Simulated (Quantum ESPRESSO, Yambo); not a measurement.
# CaF2 (Fluorite): Bethe-Salpeter spectra with Yambo, part 3 of 3

Aim: the absorption spectrum of CaF2 (Fluorite) with electron-hole interaction, and what each part of the kernel does.

Quantum ESPRESSO 7.5 and Yambo 5.3.0; PBE and many-body steps on it, plane waves. Known limits of the many-body steps: not at the basis limit; bindings not settled in the k mesh.

So far. Step 9 (Finite momentum (q 3)): The lowest state lies at 9.660 eV.

## 11. Bands beyond the database

Level of this step: Bethe-Salpeter equation on PBE with a scissors shift, plane waves, norm-conserving pseudopotentials (Yambo).

bse9.in reads:

```
optics
bss
bse
em1s
dipoles
rim_cut
RandQpts= 1000000
RandGvec= 1 RL
Chimod= "HARTREE"
BSKmod= "SEX"
BSEmod= "resonant"
BSSmod= "d"
BSENGexx= 30 Ry
BSENGBlk= 6 Ry
% BSEQptR
 1 | 1 |
%
% BSEBands
 12 | 201 |
%
% BEnRange
 0 | 14 | eV
%
% BDmRange
 0.1 | 0.1 | eV
%
BEnSteps= 141
% BLongDir
 1 | 0 | 0 |
%
% BndsRnXs
 1 | 90 |
%
NGsBlkXs= 6 Ry
% LongDrXs
 1 | 1 | 1 |
%
% KfnQP_E
 3.089 | 1.0 | 1.0 |
%
WRbsWF
```

On the command line:

```sh
$ OMP_NUM_THREADS=1 mpirun -n 4 yambo -F bse9.in -J bse9,bse3_W -C bse9 > bse9.log
```

The log of the run:

```text
 Yambo, version 5.3.0

 [02] CORE Variables Setup
 =========================

  [... cell, symmetries and grids as in the set-up ...]

  [02.05] Energies & Occupations
  ==============================

  [X] === General ===
  [X] Electronic Temperature                        :  0.000000  0.000000 [eV K]
  [X] Bosonic    Temperature                        :  0.000000  0.000000 [eV K]
  [X] Finite Temperature mode                       : no
  [X] El. density                                   :  0.58914E+24 [cm-3]
  [X] Fermi Level                                   :  3.395697 [eV]

  [X] === Gaps and Widths ===
  [X] Conduction Band Min                           :  7.332238 [eV]
  [X] Valence Band Max                              :  0.000000 [eV]
  [X] Filled Bands                                  :  12
  [X] Empty Bands                                   :   13  181
  [X] Direct Gap                                    :  7.584991 [eV]
  [X] Direct Gap localized at k                     :  1
  [X] Indirect Gap                                  :  7.332238 [eV]
  [X] Indirect Gap between kpts                     :  13   1
  [X] Last valence band width                       :  0.829785 [eV]
  [X] 1st conduction band width                     :  2.070350 [eV]

 [03] Transferred momenta grid and indexing
 ==========================================

 IBZ Q-points                                      :  16
 BZ  Q-points                                      :  216

 K/Q-points units:
 rlu = crystal or reduced units; cc = cartesian coordinates; iku = interal k-units

 Q [ 1]         [rlu]:  0.000000  0.000000  0.000000
 Q [ 2]         [rlu]:  0.65164E-17  0.65164E-17  0.16667
 Q [ 3]         [rlu]:  0.13033E-16  0.13033E-16  0.33333
[...]
[K+QP] El. density                                :  0.58914E+24 [cm-3]
  [K+QP] Fermi Level                                :  0.000000 [eV]

  [K+QP] === Gaps and Widths ===
  [K+QP] Conduction Band Min                        :  10.42124 [eV]
  [K+QP] Valence Band Max                           :  0.000000 [eV]
  [K+QP] Filled Bands                               :  12
  [K+QP] Empty Bands                                :   13  181
  [K+QP] Direct Gap                                 :  10.67399 [eV]
  [K+QP] Direct Gap localized at k                  :  1
  [K+QP] Indirect Gap                               :  10.42124 [eV]
  [K+QP] Indirect Gap between kpts                  :  13   1
  [K+QP] Last valence band width                    :  0.829785 [eV]
  [K+QP] 1st conduction band width                  :  5.159350 [eV]

  [coarse-grid] Minimum Bare Gap        [ev]:  7.332238
  [coarse-grid] Minimum Gap Correction  [ev]:  3.089000

  Eqp @ K [ 1]
  -36.03117 -19.85520 -19.08481 -16.96212 -16.96212 -16.96212  -2.09024  -2.09024
   -2.09024  -0.25275  -0.25275  -0.25275  10.42124  12.27901  12.27901  14.32058
   14.32058  14.32058  20.07466  20.07466  20.07466  25.98528  26.73278  26.73278
  Eqp @ K [ 2]
[...]
Eqp @ K [ 3]
[...]
Eqp @ K [ 8]
[...]
Eqp @ K [ 9]
[...]
[... 5 further rows ...]
   -1.34312  -0.70598  -0.30149  -0.06050  14.54930  15.89701  16.04186  16.46871
   17.07096  20.73890  20.79861  21.99992  19.74707  23.27645  24.96649  25.44882

 [06] Dipoles
 ============

  [06.01] Setup: observables and procedures
  =========================================

  [WARNING] [r,Vnl^pseudo] included in position and velocity dipoles.

  [WARNING] In case H contains other non local terms, these are neglected

 [07] Static Dielectric Matrix
 =============================

 [RD./bse3_W//ndb.em1s_fragment_1]-----------------------------------------------
  X energy range                                   :  0.000000  0.000000 eV

[ERROR] STOP signal received while in[08.01.03] Loading Dipoles @q1
[ERROR] [DIP] Header not correct or missing while reading dipoles
```

The run stopped with an error.

The program's words: [ERROR] STOP signal received while in[08.01.03] Loading Dipoles @q1 [ERROR] [DIP] Header not correct or missing while reading dipoles

The fault put into this input: bands beyond the database.

## 12. Empty states on the mesh, 8×8×8 mesh, 54 bands

This step: Quantum ESPRESSO 7.5; DFT, PBE, plane waves, norm-conserving pseudopotentials.

pw.in reads:

```
&control
  calculation = 'nscf'
  prefix = 'x'
  outdir = 'o'
  pseudo_dir = 'pseudo'
/
&system
  ibrav = 0
  nat = 3
  ntyp = 2
  ecutwfc = 72.0
  nbnd = 54
  force_symmorphic = .true.
/
&electrons
  conv_thr = 1e-9
  electron_maxstep = 80
  diago_full_acc = .true.
  diago_thr_init = 5e-6
/
ATOMIC_SPECIES
  Ca 40.078 Ca.upf
  F 18.998 F.upf
CELL_PARAMETERS angstrom
  0.0000000000 2.7310000000 2.7310000000
  2.7310000000 0.0000000000 2.7310000000
  2.7310000000 2.7310000000 -0.0000000000
ATOMIC_POSITIONS crystal
  Ca 0.0000000000 0.0000000000 0.0000000000
  F 0.2500000000 0.2500000000 0.2500000000
  F 0.7500000000 0.7500000000 0.7500000000
K_POINTS automatic
  8 8 8 0 0 0
```

On the command line:

```sh
$ OMP_NUM_THREADS=1 mpirun -n 4 pw.x -nk 4 -in pw.in > pw.out
```

The log of the run:

```text
[banner, memory and clock lines left out]
Program PWSCF v.7.5 starts

     Atomic positions and unit cell read from directory:
     o/x.save/

     Message from routine setup:
     using ibrav=0 with symmetry is DISCOURAGED, use correct ibrav instead

     G-vector sticks info

     bravais-lattice index     =            0
     lattice parameter (alat)  =       7.2985  a.u.
     unit-cell volume          =     274.9107 (a.u.)^3
     number of atoms/cell      =            3
     number of atomic types    =            2
     number of electrons       =        24.00
[...]
k = 0.0884 0.0884-0.0884 (  2809 PWs)   bands (ev):

[...]
52.9298  53.6217  53.6217  55.4281  57.8709  57.8709

          k = 0.1768 0.1768-0.1768 (  2842 PWs)   bands (ev):

[...]
38.0474  39.8029  42.2824  42.6945  42.6945  44.5618  44.5618  45.6295
    48.1794  48.3136  48.3136  48.5401  48.5401  48.9645  50.6566  53.6494
    53.6494  53.9471  53.9471  54.6081  58.4968  60.3791

          k = 0.2652 0.2652-0.2652 (  2839 PWs)   bands (ev):

     [... further k-points ...]

     highest occupied, lowest unoccupied level (ev):     3.3957   10.7279

     XML data file, pseudopotentials, collected wavefunctions
```

Elapsed: 7.3 s, on 4 MPI ranks; peak memory 0.22 GiB.

This step gave:

```
gap                                                           : 7.332 eV
k of the valence top                                          : 0, -0.5, -0.5
k of the conduction bottom                                    : 0, 0, 0
least direct gap                                              : 7.585 eV
k points computed                                             : 29
lowest point of the top converged band, above the valence top : 51.8278 eV
```

On this mesh the gap is 7.332 eV.

## 13. Conversion and set-up

This step: Yambo 5.3.0; conversion and set-up on PBE, plane waves, norm-conserving pseudopotentials.

On the command line:

```sh
$ (cd o/x.save; p2y > p2y.log; mv SAVE ../..); yambo > setup.log
```

The log of the run:

```text
 Yambo, version 5.3.0

 [02] CORE Variables Setup
 =========================

  [02.01] Unit cells
  ==================

  Cell kind             :  FCC
  Atoms in the cell     :  Ca  F
  number of Ca atoms    :  1
  number of F  atoms    :  2

  List of atomic masses
  Mass of Ca    :  40.07800
  Mass of F     :  18.99800

  List of atomic coordinates    : [cc]
  Ca1       :  0.000000  0.000000  0.000000  order 1
  F1       :  2.580421  2.580421  2.580421  order 2
  F2       :  7.741263  7.741263  7.741263  order 3

  Alat factors          :  5.160842  5.160842  5.160842 [a.u.]
[...]
Q [ 1]         [rlu]:  0.000000  0.000000  0.000000
 Q [ 2]         [rlu]:  0.22866E-17  0.22866E-17  0.12500
 Q [ 3]         [rlu]:  0.45732E-17  0.45732E-17  0.25000
[...]
Q [ 8]         [rlu]:  0.45732E-17  0.12500      0.37500
 Q [ 9]         [rlu]: -0.10493E-16  0.12500      0.50000
 Q [10]         [rlu]: -0.91463E-17  0.12500     -0.37500
     [... 17 further rows ...]
 Q [28]         [rlu]:  0.125000 -0.500000 -0.375000
 Q [29]         [rlu]:  0.250000 -0.500000 -0.250000

  [03.01] X indexes
  =================

   [03.01.01] Sigma indexes
   ========================

 [06] Game Over & Game summary
```

## 14. k mesh (8×8×8)

This step: Bethe-Salpeter equation on PBE with a scissors shift, plane waves, norm-conserving pseudopotentials.

bse11.in reads:

```
optics
bss
bse
em1s
dipoles
rim_cut
RandQpts= 1000000
RandGvec= 1 RL
Chimod= "HARTREE"
BSKmod= "SEX"
BSEmod= "resonant"
BSSmod= "h"
BSENGexx= 30 Ry
BSENGBlk= 4 Ry
% BSEQptR
 1 | 1 |
%
% BSEBands
 9 | 16 |
%
% BEnRange
 0 | 15 | eV
%
% BDmRange
 0.1 | 0.1 | eV
%
BEnSteps= 151
% BLongDir
 1 | 0 | 0 |
%
% BndsRnXs
 1 | 54 |
%
NGsBlkXs= 4 Ry
% LongDrXs
 1 | 1 | 1 |
%
% KfnQP_E
 3.089 | 1.0 | 1.0 |
%
BSHayTrs= -0.02
```

On the command line:

```sh
$ OMP_NUM_THREADS=1 mpirun -n 4 yambo -F bse11.in -J bse11 -C bse11 > bse11.log
```

The log of the run:

```text
 Yambo, version 5.3.0

 [02] CORE Variables Setup
 =========================

  [... cell, symmetries and grids as in the set-up ...]

  [02.05] Energies & Occupations
  ==============================

  [X] === General ===
  [X] Electronic Temperature                        :  0.000000  0.000000 [eV K]
  [X] Bosonic    Temperature                        :  0.000000  0.000000 [eV K]
  [X] Finite Temperature mode                       : no
  [X] El. density                                   :  0.58914E+24 [cm-3]
[...]
[BSE] WF phases found       :  77.53233 [o/o]

   [08.01.06] BSE solver(s) @q1
   ============================

   [08.01.07] Haydock Solver in the optics basis @q1 using the hermitian scheme
   ============================================================================

   Accuracy (requested)      : -0.020000 [o/o]

   [WARNING] [EPS_extend] Possible inaccuracy in the EPS prolungation

   [WARNING] [EPS_extend] Possible inaccuracy in the EPS prolungation

   [WARNING] [EPS_extend] Possible inaccuracy in the EPS prolungation

   [WARNING] [EPS_extend] Possible inaccuracy in the EPS prolungation
   Iterations                :   42

 [11] Game Over & Game summary
```

Numbers from this step:

```yaml
transitions_in_the_window: 8192
direct_gap_of_the_transition_levels: 10.67 eV
```

The ε₂ has structure finer than the step of the table below, so its rows give means over 0.5 eV, whole bins alone (the curve runs from 0 to 15 eV). Peaks (eV: height): BSE 9.50: 5.45, 10.20: 4.40, 10.60: 5.74; no electron-hole interaction 13.30: 4.18.

Field along x; broadening 0.1 eV; transition window only. Limits: finite bands, cutoff and mesh; exciton not shown settled in the k mesh. ε₂ against photon energy; means over each step:

| photon energy (eV) | BSE | no electron-hole interaction |
| --- | --- | --- |
| 0.5 | 0.00244 | 0.00151 |
| 1.0 | 0.00270 | 0.00164 |
| 1.5 | 0.00301 | 0.00178 |
| 2.0 | 0.00338 | 0.00194 |
| 2.5 | 0.00383 | 0.00213 |
| 3.0 | 0.00437 | 0.00235 |
| 3.5 | 0.00503 | 0.00260 |
| 4.0 | 0.00586 | 0.00289 |
| 4.5 | 0.00692 | 0.00324 |
| 5.0 | 0.00829 | 0.00365 |
| 5.5 | 0.0101 | 0.00416 |
| 6.0 | 0.0127 | 0.00477 |
| 6.5 | 0.0164 | 0.00553 |
| 7.0 | 0.0222 | 0.00650 |
| 7.5 | 0.0319 | 0.00776 |
| 8.0 | 0.0507 | 0.00945 |
| 8.5 | 0.0978 | 0.0118 |
| 9.0 | 0.337 | 0.0152 |
| 9.5 | 3.03 | 0.0208 |
| 10.0 | 1.96 | 0.0316 |
| 10.5 | 3.98 | 0.0803 |
| 11.0 | 1.81 | 0.361 |
| 11.5 | 1.20 | 0.425 |
| 12.0 | 1.17 | 0.788 |
| 12.5 | 0.657 | 1.42 |
| 13.0 | 0.391 | 3.56 |
| 13.5 | 0.203 | 3.77 |
| 14.0 | 0.111 | 2.78 |
| 14.5 | 0.0678 | 1.16 |

The window of bands is narrower than in the first exciton run, so this row is not like for like with it.

The program warns that the window of bands cuts a degenerate level, which breaks the symmetry of states and spectrum.

## 15. The runs together

| run | mesh | transitions | broadening (eV) | direct gap (eV) | lowest state (eV) | binding (eV) | mesh cell's term (eV) | tallest peak (eV) | height |
| --- | --- | --- | --- | --- | --- | --- | --- | --- | --- |
| excitons | 6×6×6 | 5400 | 0.1 | 10.674 | 9.414 | 1.260 | 0.901 | 10.20 | 7.99 |
| triplet (no exchange term) | 6×6×6 | 1944 | 0.1 | 10.674 | 9.383 | 1.291 | 0.901 | - | - |
| beyond Tamm-Dancoff | 6×6×6 | 1944 | 0.1 | 10.674 | 9.484 | 1.190 | 0.901 | 9.60 | 3.11 |
| finite momentum (q 2) | 6×6×6 | 1944 | 0.1 | - | 9.548 | - | - | 9.80 | 2.85 |
| finite momentum (q 3) | 6×6×6 | 1944 | 0.1 | - | 9.660 | - | - | 10.10 | 2.28 |
| RPA with local fields (no direct term) | 6×6×6 | 5400 | 0.1 | 10.674 | - | - | - | 13.10 | 4.53 |
| k mesh (8×8×8) | 8×8×8 | 8192 | 0.1 | 10.674 | - | - | - | 10.60 | 5.74 |

## 16. Outcome

```
excitons                               : lowest state 9.414 eV (not settled in the k mesh)
triplet (no exchange term)             : lowest state 9.383 eV (not settled in the k mesh)
beyond Tamm-Dancoff                    : lowest state 9.484 eV (not settled in the k mesh)
finite momentum (q 2)                  : lowest state 9.548 eV (not settled in the k mesh)
finite momentum (q 3)                  : lowest state 9.660 eV (not settled in the k mesh)
RPA with local fields (no direct term) : tallest peak 13.1 eV
k mesh (8×8×8)                         : tallest peak 10.6 eV
```

**Reading.** On the 6×6×6 mesh the lowest exciton lies at 9.414 eV, 1.260 eV below the direct gap; one cell of the mesh carries a screened Coulomb term of 0.90 eV, so this binding is not shown settled. That state is dark or weak; the first strong one lies at 9.502 eV. Bindings below are those of the lowest state. Triplet (no exchange term), against «excitons (6×6×6)»: the lowest state moves by −0.031 eV (keys changed: BSEBands, BSENGexx, BEnRange, BEnSteps and the band window). Triplets are dark. Beyond Tamm-Dancoff, against «excitons (6×6×6)»: the lowest state moves by +0.070 eV (keys changed: BSEBands, BSEmod, BEnRange, BEnSteps and the band window). Finite momentum (q 2), against «excitons (6×6×6)»: the lowest state moves by +0.134 eV (keys changed: BSEBands, BSEQptR, BEnRange, BEnSteps and the band window). Finite momentum (q 3), against «excitons (6×6×6)»: the lowest state moves by +0.246 eV (keys changed: BSEBands, BSEQptR, BEnRange, BEnSteps and the band window). RPA with local fields (no direct term), against «excitons (6×6×6)»: the tallest peak goes from 10.20 eV to 13.10 eV (keys changed: BSKmod, BSSmod and BSHayTrs). k mesh (8×8×8), against «excitons (6×6×6)»: the tallest peak goes from 10.20 eV to 10.60 eV (keys changed: BndsRnXs, NGsBlkXs, BSEBands, BSENGBlk, BSSmod, BEnRange, BEnSteps, BSHayTrs, the mesh and the band window). A rigid shift treats all transitions alike. In the G0W0 table the openings from the upper filled bands to the empty bands at the same k run from +3.09 to +5.19 eV (median +4.77), where the shift is +3.09 eV, so peaks stand off by such differences. Lines within a few meV of each other can be one level split by numerical noise, or distinct levels. Screening is static and electronic alone, and only transitions inside the band window count.

[Paths, hosts, dates, memory and timing lines, banners, echoed tables and standing remarks are left out of the program output.]

[Logs are printed without paths, hosts, clocks, repeated set-up lines and the standing remarks that a program may print on its own settings, such as how far it seeks lower states.]

[Runs of the session that timed out or met a known fault of the program may be left out.]

[Hosts, paths, dates, database ids (printed as entryN), source tags and the programs' standing remarks are cut or masked in the printed files.]
